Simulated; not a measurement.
**Magnetic state of CrO2 from several starts**

Aim: find out whether CrO2 carries moments, and which collinear order costs least.

Method: PBEsol with U = 2.8 eV on Cr d; plane-wave spin-polarised DFT, collinear, default PAW files, self-consistent single point.

## 1. The starting structure

It takes space group P4_2/mnm (No. 136, tetragonal). Conventional cell: a = 4.421 Å, b = 4.421 Å, c = 2.917 Å, α = 90.00°, β = 90.00°, γ = 90.00°. Nearest to Cr lie 6 O at 1.88 to 1.92 Å. Nearest to O lie 3 Cr at 1.88 to 1.92 Å. Farther neighbours and most contacts between anions are not listed.

## 2. Run 1 (ferro ++)

The density is converged from the given moments; the state reached depends on that start.

All moments start parallel, the simplest order.

Input file input.yaml:

```yaml
crystal:
  lattice:
    - [4.421, 0.0, 0.0]
    - [0.0, 4.421, 0.0]
    - [0.0, 0.0, 2.917]
  atoms:
    - { symbol: Cr, position: [0.0, 0.0, 0.0], spin: 3.0 }
    - { symbol: Cr, position: [0.5, 0.5, 0.5], spin: 3.0 }
    - { symbol: O, position: [0.301, 0.301, 0.0] }
    - { symbol: O, position: [0.199, 0.801, 0.5] }
    - { symbol: O, position: [0.699, 0.699, 0.0] }
    - { symbol: O, position: [0.801, 0.199, 0.5] }
magnetization:
  spin_polarized: true
kpoints:
  mp_grid: { grid: [6, 6, 8] }
hamiltonian:
  xc: pbesol
  hubbard:
    sites: [{ species: Cr, l: d, u_eff: 2.8 }]
    projectors: ortho-atomic
scf:
  occupations: { method: fermi_dirac, width: 0.05 }
checkpoint:
  write: ground.run
  compress: false
  write_wavefunctions: false
  write_every: 100000
```

Command:

```sh
> dft run input.yaml --threads 4 --pin off --max-ram 8192MiB --backend cpu --events-out ev --progress --plain --runs-dir out
```

Numbers of over 12 decimals in the logs are rounded to 6 here.

The log of the run:

```text
Engine: dft, aarch64-unknown-linux-gnu
Pseudopotentials: kind: paw
Pseudopotential: Cr, paw, valence charge 14, recommended cutoff 420 eV (normal), Cr.paw
Pseudopotential: O, paw, valence charge 6, recommended cutoff 420 eV (normal), O.paw
Functional definition: PBEsol
  exchange = pbesol_x
  correlation = pbesol_c
Crystal: 6 atoms, lattice volume = 57.013 Å³
Basis set: ecut = 420 eV, 1121 PW (Γ)
Bands: 35, of which v1, the nominal top of the filled ones, is band 26 counted from 1 (25 counted from 0)
Symmetry: 16 space group operations
Space group: P42/mnm (ITA 136), of the structure as read, at distance tolerance 3.8e-5 Å
Magnetic group: BNS 136.495 (UNI 1155), of the structure as read, at distance tolerance 3.8e-5 Å
k-points: 50 of 288
Non-local potential: Cr, projectors of the file, l = 0: 3, l = 1: 2, l = 2: 3, l = 3: 1
Non-local potential: O, projectors of the file, l = 0: 2, l = 1: 2, l = 2: 1
PAW form: soft (Blöchl's): semilocal exchange-correlation on the pseudo side does not see the compensation charge
PAW frozen core: Cr, regenerated for the run's functional, and the local potential with it (the file was generated under x = pbe(κ = 0.804, μ = 0.219515), c = pbe(β = 0.066725))
PAW frozen core: O, regenerated for the run's functional, and the local potential with it (the file was generated under x = pbe(κ = 0.804, μ = 0.219515), c = pbe(β = 0.066725))
PAW one-centre angular grid: Cr, 590 points (default); XC on 64 Gauss nodes
PAW one-centre angular grid: O, 110 points (default); XC on 64 Gauss nodes
Initial density: superposition of atomic densities (chi_scale 0.1, normalization cell, long waves kept (reshape's long-wave potential 0.00 eV rms))
Starting moments: Σ|m| = 6 μB on 2 of 6 sites
Initial wavefunctions: pseudopotential atomic-orbital guess
Functional: x = pbesol(κ = 0.804, μ = 0.123457), c = pbesol(β = 0.046)
SCF iter   1: F=—  HF=-8936.986321 eV  |F-HF|=—  |Δ(HF+E_count)|=         —  Δρ=8.53e-2 (↑8.53e-2 ↓5.67e-2)  dr2=3.98e0  dr2_m=1.75e0  M=4.000 μB ∫|m|=5.523 μB  β_m=0.30  ethr=3.10e-3  ⟨swp⟩=5.4  Hψ=11518  notcnv=0  defer=2
preconditioner: auto → Kerker (q_TF=auto, 2.687 Å⁻¹)  [metal: Δε(μ)=0.022 eV  Ē_g=11.364 eV  σ=0.050 eV  W_gap=0.11  n_scr=18 (ndim 8)  ℏωp=29.5 eV  f_vac=0.000  D(μ)=1.69/eV (n_scr^D=10)]
spin=Collinear: Kerker preconditioning applied to the charge; magnetization (m = ρ↑ − ρ↓) channel mixes plain (no charge-response kernel on spin).
SCF iter   2: F=—  HF=-8937.575516 eV  |F-HF|=—  |Δ(HF+E_count)|=   5.89e-1  Δρ=4.71e-2 (↑4.71e-2 ↓3.88e-2)  dr2=5.40e-1  dr2_m=7.43e-1  M=4.000 μB ∫|m|=5.763 μB  β_m=0.30  ethr=3.10e-3  ⟨swp⟩=2.7  Hψ=6630  notcnv=0  defer=105
SCF iter   3: F=—  HF=-8938.056075 eV  |F-HF|=—  |Δ(HF+E_count)|=   4.81e-1  Δρ=3.24e-2 (↑3.24e-2 ↓2.79e-2)  dr2=1.87e-1  dr2_m=3.78e-1  M=4.000 μB ∫|m|=5.800 μB  β_m=0.30  ethr=1.04e-3  ⟨swp⟩=2.0  Hψ=4409  notcnv=0  defer=105
SCF iter   4: F=—  HF=-8938.294109 eV  |F-HF|=—  |Δ(HF+E_count)|=   2.38e-1  Δρ=1.99e-2 (↑1.91e-2 ↓1.99e-2)  dr2=1.33e-2  dr2_m=1.94e-1  M=4.000 μB ∫|m|=5.817 μB  β_m=0.30  ethr=3.60e-4  ⟨swp⟩=2.7  Hψ=6869  notcnv=0  defer=106
SCF iter   5: F=—  HF=-8938.428380 eV  |F-HF|=—  |Δ(HF+E_count)|=   1.34e-1  Δρ=1.47e-2 (↑1.47e-2 ↓1.45e-2)  dr2=4.69e-3  dr2_m=1.10e-1  M=4.000 μB ∫|m|=5.787 μB  β_m=0.30  ethr=2.56e-5  ⟨swp⟩=2.5  Hψ=6695  notcnv=0  defer=106
SCF iter   6: F=—  HF=-8938.508073 eV  |F-HF|=—  |Δ(HF+E_count)|=   7.97e-2  Δρ=1.16e-2 (↑9.68e-3 ↓1.16e-2)  dr2=1.62e-2  dr2_m=5.61e-2  M=4.000 μB ∫|m|=5.804 μB  β_m=1.00  ethr=9.01e-6  ⟨swp⟩=2.0  Hψ=6925  notcnv=0  defer=109
SCF iter   7: F=—  HF=-8938.563731 eV  |F-HF|=—  |Δ(HF+E_count)|=   5.57e-2  Δρ=2.57e-3 (↑2.57e-3 ↓1.40e-3)  dr2=3.94e-3  dr2_m=9.74e-4  M=4.000 μB ∫|m|=5.798 μB  β_m=0.30  ethr=9.01e-6  ⟨swp⟩=2.0  Hψ=6888  notcnv=0  defer=110
SCF iter   8: F=—  HF=-8938.579476 eV  |F-HF|=—  |Δ(HF+E_count)|=   1.57e-2  Δρ=2.14e-3 (↑2.14e-3 ↓8.79e-4)  dr2=1.18e-3  dr2_m=1.05e-3  M=4.000 μB ∫|m|=5.780 μB  β_m=0.30  ethr=7.57e-6  ⟨swp⟩=2.1  Hψ=5783  notcnv=0  defer=102
Mixer restart at iter 8: flushing history
spin-set hold released at iteration 8 (site moments contracting): the magnetisation degrees of freedom join the quasi-Newton model from the next iteration; the mixer history was flushed
SCF iter   9: F=—  HF=-8938.588983 eV  |F-HF|=—  |Δ(HF+E_count)|=   9.51e-3  Δρ=1.86e-3 (↑1.86e-3 ↓9.35e-4)  dr2=3.89e-4  dr2_m=9.97e-4  M=4.000 μB ∫|m|=5.766 μB  β_m=0.65  ethr=2.27e-6  ⟨swp⟩=2.7  Hψ=4960  notcnv=0  defer=102
SCF iter  10: F=—  HF=-8938.603292 eV  |F-HF|=—  |Δ(HF+E_count)|=   1.43e-2  Δρ=2.09e-3 (↑2.09e-3 ↓3.04e-4)  dr2=1.83e-3  dr2_m=7.13e-4  M=4.000 μB ∫|m|=5.698 μB  β_m=0.70  ethr=7.47e-7  ⟨swp⟩=2.0  Hψ=6542  notcnv=0  defer=102
SCF iter  11: F=—  HF=-8938.603342 eV  |F-HF|=—  |Δ(HF+E_count)|=   4.95e-5  Δρ=8.46e-4 (↑3.38e-4 ↓8.46e-4)  dr2=3.01e-4  dr2_m=1.22e-4  M=4.000 μB ∫|m|=5.694 μB  β_m=0.82  ethr=7.47e-7  ⟨swp⟩=2.0  Hψ=6347  notcnv=0  defer=102
SCF iter  12: F=—  HF=-8938.603412 eV  |F-HF|=—  |Δ(HF+E_count)|=   7.02e-5  Δρ=2.61e-4 (↑1.49e-4 ↓2.61e-4)  dr2=1.70e-5  dr2_m=1.73e-5  M=4.000 μB ∫|m|=5.681 μB  β_m=0.91  ethr=5.78e-7  ⟨swp⟩=1.5  Hψ=4270  notcnv=0  defer=102
SCF iter  13: F=—  HF=-8938.603428 eV  |F-HF|=—  |Δ(HF+E_count)|=   1.57e-5  Δρ=9.55e-5 (↑9.55e-5 ↓4.38e-5)  dr2=3.00e-6  dr2_m=2.02e-6  M=4.000 μB ∫|m|=5.673 μB  β_m=0.94  ethr=3.27e-8  ⟨swp⟩=2.0  Hψ=5829  notcnv=0  defer=102
SCF iter  14: F=—  HF=-8938.603429 eV  |F-HF|=—  |Δ(HF+E_count)|=   1.04e-6  Δρ=3.57e-5 (↑3.57e-5 ↓8.91e-6)  dr2=9.56e-7  dr2_m=1.29e-7  M=4.000 μB ∫|m|=5.672 μB  β_m=0.97  ethr=5.77e-9  ⟨swp⟩=2.0  Hψ=5529  notcnv=0  defer=102
SCF iter  15: F=-8938.603429 eV  HF=-8938.603429 eV  |F-HF|=2.62e-9  |Δ(HF+E_count)|=   2.34e-8  Δρ=2.45e-6 (↑2.45e-6 ↓1.38e-6)  dr2=4.53e-9  dr2_m=8.19e-10  M=4.000 μB ∫|m|=5.671 μB  ethr=1.92e-10  ⟨swp⟩=1.1  Hψ=7931  notcnv=0
SCF 1 converged in 15 iterations: F = -8938.603429 eV  dr2 = 4.53e-9
  greatest PAW one-centre occupation: 1.000 electrons in one spin orbital (limit 2), on the Cr atom at site 1 (counted from 0), in its partial waves of l = 0
SCF converged after 15 iterations
Magnetization: 4.0000 μB (28.0000 up, 24.0000 down)
Absolute magnetization: 5.6714 μB (∫|ρ↑−ρ↓|, with the PAW one-centre terms)
Spin contamination: 0.3630 ħ² per cell (⟨S²⟩ above its minimum at these occupations)
Per-site moments (μB) at R_I (Å): [(1.921067, 0.776294), (1.921067, 0.776294), (-0.187648, 0.776294), (-0.187648, 0.776294), (-0.187648, 0.776294), (-0.187648, 0.776294)]
Free energy (F): -8938.603429 eV
Harris-Foulkes:  -8938.603429 eV  (|F-HF|=2.62e-9)
Internal energy: -8938.596754 eV  (E = F + TS)
E sigma→0 (E₀):  -8938.600091 eV
Entropy (-TS):   -0.006675 eV (-1.113 meV/atom)
Fermi energy:    10.318539 eV
--- Per-component energies (eV) ---
  E_band       = -510.571280
  E_kinetic    = 1374.455703
  E_local      = -4406.495153  (includes V_loc(G=0)·N_el)
  E_nonlocal   = 350.101050
  E_hartree    = 1754.427334
  E_xc         = -565.580153
  E_vxc        = -725.124021  (∫ρ·V_xc dr)
  E_hubbard    = 4.456511  (on-site DFT+U / exact-exchange correction)
  E_vhub       = -3.144344  (the Hubbard potential's part of the band-sum identity)
  E_paw        = -2938.291649  (= ΣΔE_a)
  E_vpaw       = -609.231720  (= ΣTr[D̂ρ^β])
  E_aug_tail   = 0.010904  (compensation charges beyond the density's cutoff)
  E_ewald      = -4512.142452
  E_core_change = 0.461151  (= ΣΔE_core)
  E_smearing   = -0.006675  (= −TS)
  E_closure    = 0.000000  (closes the sum)
  Σ components = -8938.603429   (vs F -8938.603429, Δ=0.00e0)
Occupation matrices written to <dir>
```

The job ended after 4.6 s (4 threads of Arm Neoverse V1, shared host; peak memory 0.49 GiB).

Site moment by atom:

| atom | site moment (μB) |
| --- | --- |
| Cr1 | 1.92 |
| Cr2 | 1.92 |
| O3 | -0.19 |
| O4 | -0.19 |
| O5 | -0.19 |
| O6 | -0.19 |

The run ends ferromagnetic, with moments up to 1.92 μB.

## 3. Run 2 (antiferro q=(0,1/2,1/2) +−+−)

Wavevectors q are in fractions of the reciprocal vectors of the first cell as typed.

Now an order with opposed moments, at the same cutoff and smearing.

The shells start from the occupation matrices of the lowest run so far, in the hope that the orders share one orbital state.

The cell is doubled to 12 atoms to hold this order.

Input file input.yaml:

```yaml
crystal:
  lattice:
    - [4.421, 0.0, 0.0]
    - [0.0, 8.842, 0.0]
    - [0.0, 4.421, 2.917]
  atoms:
    - { symbol: Cr, position: [0.0, 0.0, 0.0], spin: 3.0 }
    - { symbol: Cr, position: [0.0, 0.5, 0.0], spin: -3.0 }
    - { symbol: Cr, position: [0.5, 0.0, 0.5], spin: 3.0 }
    - { symbol: Cr, position: [0.5, 0.5, 0.5], spin: -3.0 }
    - { symbol: O, position: [0.301, 0.1505, 0.0] }
    - { symbol: O, position: [0.301, 0.6505, 0.0] }
    - { symbol: O, position: [0.199, 0.1505, 0.5] }
    - { symbol: O, position: [0.199, 0.6505, 0.5] }
    - { symbol: O, position: [0.699, 0.3495, 0.0] }
    - { symbol: O, position: [0.699, 0.8495, 0.0] }
    - { symbol: O, position: [0.801, 0.8495, 0.5] }
    - { symbol: O, position: [0.801, 0.3495, 0.5] }
magnetization:
  spin_polarized: true
kpoints:
  mp_grid: { grid: [5, 5, 8] }
hamiltonian:
  xc: pbesol
  hubbard:
    occupation_matrices:
      a0_more:
        matrix:
          - [0.8131, 0.0, 0.0, 0.0, 0.2501]
          - [0.0, 0.6325, 0.2302, 0.0, 0.0]
          - [0.0, 0.2302, 0.6325, 0.0, 0.0]
          - [0.0, 0.0, 0.0, 0.6656, 0.0]
          - [0.2501, 0.0, 0.0, 0.0, 0.5961]
      a0_less:
        matrix:
          - [0.1538, 0.0, 0.0, 0.0, -0.0926]
          - [0.0, 0.2132, -0.0819, 0.0, 0.0]
          - [0.0, -0.0819, 0.2132, 0.0, 0.0]
          - [0.0, 0.0, 0.0, 0.1467, 0.0]
          - [-0.0926, 0.0, 0.0, 0.0, 0.2396]
      a1_more:
        matrix:
          - [0.8131, 0.0, 0.0, 0.0, -0.2501]
          - [0.0, 0.6325, -0.2302, 0.0, 0.0]
          - [0.0, -0.2302, 0.6325, 0.0, 0.0]
          - [0.0, 0.0, 0.0, 0.6656, 0.0]
          - [-0.2501, 0.0, 0.0, 0.0, 0.5961]
      a1_less:
        matrix:
          - [0.1538, 0.0, 0.0, 0.0, 0.0926]
          - [0.0, 0.2132, 0.0819, 0.0, 0.0]
          - [0.0, 0.0819, 0.2132, 0.0, 0.0]
          - [0.0, 0.0, 0.0, 0.1467, 0.0]
          - [0.0926, 0.0, 0.0, 0.0, 0.2396]
    sites:
      - { site: 0, l: d, u_eff: 2.8, starting_ns: [{ spin: up, occupation_matrix: a0_more }, { spin: down, occupation_matrix: a0_less }] }
      - { site: 1, l: d, u_eff: 2.8, starting_ns: [{ spin: up, occupation_matrix: a0_less }, { spin: down, occupation_matrix: a0_more }] }
      - { site: 2, l: d, u_eff: 2.8, starting_ns: [{ spin: up, occupation_matrix: a1_more }, { spin: down, occupation_matrix: a1_less }] }
      - { site: 3, l: d, u_eff: 2.8, starting_ns: [{ spin: up, occupation_matrix: a1_less }, { spin: down, occupation_matrix: a1_more }] }
    projectors: ortho-atomic
scf:
  occupations: { method: fermi_dirac, width: 0.05 }
  lower_state_search: "off"
checkpoint:
  write: ground.run
  compress: false
  write_wavefunctions: false
  write_every: 100000
output:
  write_density: true
  write_potential: true
  elf: true
  volumetric_format: npy
```

The log of the run:

```text
[...]
Crystal: 12 atoms, lattice volume = 114.027 Å³
Basis set: ecut = 420 eV, 2241 PW (Γ)
Bands: 70, of which v1, the nominal top of the filled ones, is band 52 counted from 1 (51 counted from 0)
Symmetry: 4 space group operations
[...]
k-points: 63 of 200
[...]
Starting moments: Σ|m| = 12 μB on 4 of 12 sites
Starting magnetic order: antiferromagnet; a translation exchanges its spin sublattices: spin-degenerate at every k-point
[...]
SCF iter   1: F=—  HF=-17875.457851 eV  |F-HF|=—  |Δ(HF+E_count)|=         —  Δρ=8.38e-2 (↑8.38e-2 ↓8.38e-2)  dr2=1.22e1  dr2_m=4.37e0  M=0.000 μB ∫|m|=9.552 μB  β_m=0.30  ethr=3.10e-3  ⟨swp⟩=4.9  Hψ=13257  notcnv=0  defer=161
[...]
SCF iter  16: F=-17876.418983 eV  HF=-17876.418983 eV  |F-HF|=7.00e-9  |Δ(HF+E_count)|=   4.33e-8  Δρ=2.22e-6 (↑2.22e-6 ↓2.22e-6)  dr2=1.99e-8  dr2_m=3.35e-10  M=0.000 μB ∫|m|=9.580 μB  ethr=9.62e-11  ⟨swp⟩=9.5  Hψ=13364  notcnv=0
SCF 1 converged in 16 iterations: F = -17876.418983 eV  dr2 = 1.99e-8
[...]
SCF converged after 16 iterations
Magnetization: 0.0000 μB (52.0000 up, 52.0000 down)
Absolute magnetization: 9.5968 μB (∫|ρ↑−ρ↓|, with the PAW one-centre terms)
[...]
Per-site moments (μB) at R_I (Å): [(1.755074, 0.776294), (-1.755074, 0.776294), (1.755074, 0.776294), (-1.755074, 0.776294), (-0.076693, 0.776294), (0.076693, 0.776294), (-0.076693, 0.776294), (0.076693, 0.776294), (0.076693, 0.776294), (-0.076693, 0.776294), (-0.076693, 0.776294), (0.076693, 0.776294)]
Free energy (F): -17876.418983 eV
[...]
Internal energy: -17876.407119 eV  (E = F + TS)
E sigma→0 (E₀):  -17876.413051 eV
Entropy (-TS):   -0.011864 eV (-0.989 meV/atom)
Fermi energy:    10.159067 eV
[...]
--- Specified on-site occupations, and those of the state reported ---
  electrons in the specified blocks: 17.2252 specified, 17.1503 found
  site 1 (l=d) ↓: largest change of an orbital's occupation 0.1520; electrons 3.3398 specified, 3.2098 found; spectral distance 0.1637
[...]
site 0 (l=d) ↑: largest change of an orbital's occupation 0.1520; electrons 3.3398 specified, 3.2098 found; spectral distance 0.1637
[...]
--- Band table (eV; the first three rows and the last of 126) ---
  k-point 0 ↑: bands = [... 48 lower, 9.0580, 9.4498, 9.4521, 9.9356, 10.0461, 10.8770, 12.0364, 12.2495, ... 14 higher]
  k-point 1 ↑: bands = [... 48 lower, 9.1414, 9.5672, 9.6545, 9.7953, 10.1671, 10.9919, 12.1473, 12.3668, ... 14 higher]
  k-point 2 ↑: bands = [... 48 lower, 9.3588, 9.4064, 9.9555, 9.9697, 10.3040, 11.0614, 12.4153, 12.5331, ... 14 higher]
  k-point 62 ↓: bands = [... 48 lower, 9.2256, 9.3143, 9.4487, 9.6438, 10.6845, 10.9577, 12.5510, 12.7811, ... 14 higher]
Occupation matrices written to <dir>
```

Run time: 18 s. Hardware: 4 threads; peak memory 1.1 GiB.

Site moment by atom:

| atom | site moment (μB) |
| --- | --- |
| Cr1 | 1.76 |
| Cr2 | -1.76 |
| Cr3 | 1.76 |
| Cr4 | -1.76 |
| O5 | -0.08 |
| O6 | 0.08 |
| O7 | -0.08 |
| O8 | 0.08 |
| O9 | 0.08 |
| O10 | -0.08 |
| O11 | -0.08 |
| O12 | 0.08 |

The run ends antiferromagnetic, with moments up to 1.76 μB, 65.7 meV an atom above the first run in free energy.

## 4. Run 3 (antiferro +−)

The density is converged from the given moments; the state reached depends on that start.

To compare like with like, the orbital state of the lowest run so far is carried over.

Input file input.yaml:

```yaml
crystal:
  lattice:
    - [4.421, 0.0, 0.0]
    - [0.0, 4.421, 0.0]
    - [0.0, 0.0, 2.917]
  atoms:
    - { symbol: Cr, position: [0.0, 0.0, 0.0], spin: 3.0 }
    - { symbol: Cr, position: [0.5, 0.5, 0.5], spin: -3.0 }
    - { symbol: O, position: [0.301, 0.301, 0.0] }
    - { symbol: O, position: [0.199, 0.801, 0.5] }
    - { symbol: O, position: [0.699, 0.699, 0.0] }
    - { symbol: O, position: [0.801, 0.199, 0.5] }
magnetization:
  spin_polarized: true
kpoints:
  mp_grid: { grid: [6, 6, 8] }
hamiltonian:
  xc: pbesol
  hubbard:
    occupation_matrices:
      a0_more:
        matrix:
          - [0.8131, 0.0, 0.0, 0.0, 0.2501]
          - [0.0, 0.6325, 0.2302, 0.0, 0.0]
          - [0.0, 0.2302, 0.6325, 0.0, 0.0]
          - [0.0, 0.0, 0.0, 0.6656, 0.0]
          - [0.2501, 0.0, 0.0, 0.0, 0.5961]
      a0_less:
        matrix:
          - [0.1538, 0.0, 0.0, 0.0, -0.0926]
          - [0.0, 0.2132, -0.0819, 0.0, 0.0]
          - [0.0, -0.0819, 0.2132, 0.0, 0.0]
          - [0.0, 0.0, 0.0, 0.1467, 0.0]
          - [-0.0926, 0.0, 0.0, 0.0, 0.2396]
      a1_more:
        matrix:
          - [0.8131, 0.0, 0.0, 0.0, -0.2501]
          - [0.0, 0.6325, -0.2302, 0.0, 0.0]
          - [0.0, -0.2302, 0.6325, 0.0, 0.0]
          - [0.0, 0.0, 0.0, 0.6656, 0.0]
          - [-0.2501, 0.0, 0.0, 0.0, 0.5961]
      a1_less:
        matrix:
          - [0.1538, 0.0, 0.0, 0.0, 0.0926]
          - [0.0, 0.2132, 0.0819, 0.0, 0.0]
          - [0.0, 0.0819, 0.2132, 0.0, 0.0]
          - [0.0, 0.0, 0.0, 0.1467, 0.0]
          - [0.0926, 0.0, 0.0, 0.0, 0.2396]
    sites:
      - { site: 0, l: d, u_eff: 2.8, starting_ns: [{ spin: up, occupation_matrix: a0_more }, { spin: down, occupation_matrix: a0_less }] }
      - { site: 1, l: d, u_eff: 2.8, starting_ns: [{ spin: up, occupation_matrix: a1_less }, { spin: down, occupation_matrix: a1_more }] }
    projectors: ortho-atomic
scf:
  occupations: { method: fermi_dirac, width: 0.05 }
  lower_state_search: "off"
checkpoint:
  write: ground.run
  compress: false
  write_wavefunctions: false
  write_every: 100000
```

The log of the run:

```text
[...]
Crystal: 6 atoms, lattice volume = 57.013 Å³
Basis set: ecut = 420 eV, 1121 PW (Γ)
Bands: 35, of which v1, the nominal top of the filled ones, is band 26 counted from 1 (25 counted from 0)
Symmetry: 8 space group operations
[...]
k-points: 65 of 288
[...]
Starting moments: Σ|m| = 6 μB on 2 of 6 sites
[...]
Free energy (F): -8938.072809 eV
[...]
Internal energy: -8938.056628 eV  (E = F + TS)
E sigma→0 (E₀):  -8938.064718 eV
Entropy (-TS):   -0.016182 eV (-2.697 meV/atom)
Fermi energy:    10.278336 eV
[...]
--- Specified on-site occupations, and those of the state reported ---
  electrons in the specified blocks: 8.6126 specified, 8.5740 found
[...]
Occupation matrices written to <dir>
[key lines of the parts left out:]
SCF converged after 18 iterations
Magnetization: -0.0002 μB (25.9999 up, 26.0001 down)
```

Run time: 6.6 s. Hardware: 4 threads; peak memory 0.51 GiB.

Site moment by atom:

```csv
atom,site moment (μB)
Cr1,1.69
Cr2,-1.69
O3,0.01
O4,-0.01
O5,0.01
O6,-0.01
```

The run ends antiferromagnetic, with moments up to 1.69 μB, 88.4 meV an atom above the first run in free energy.

(Continued in part 2 of 2.)

[Logs and program files are shortened in this print: banners, set-up blocks, solver, clock and traceback lines can be left out without a mark of their own.]

[Logs are printed without paths, hosts, clocks, repeated set-up lines and the standing remarks that a program may print on its own settings, such as how far it seeks lower states.]

[Hosts, paths, dates, database ids (printed as entryN), source tags and the programs' standing remarks are cut or masked in the printed files.]

[Where a cell is said to come from a database of computed structures, the database is the Materials Project.]
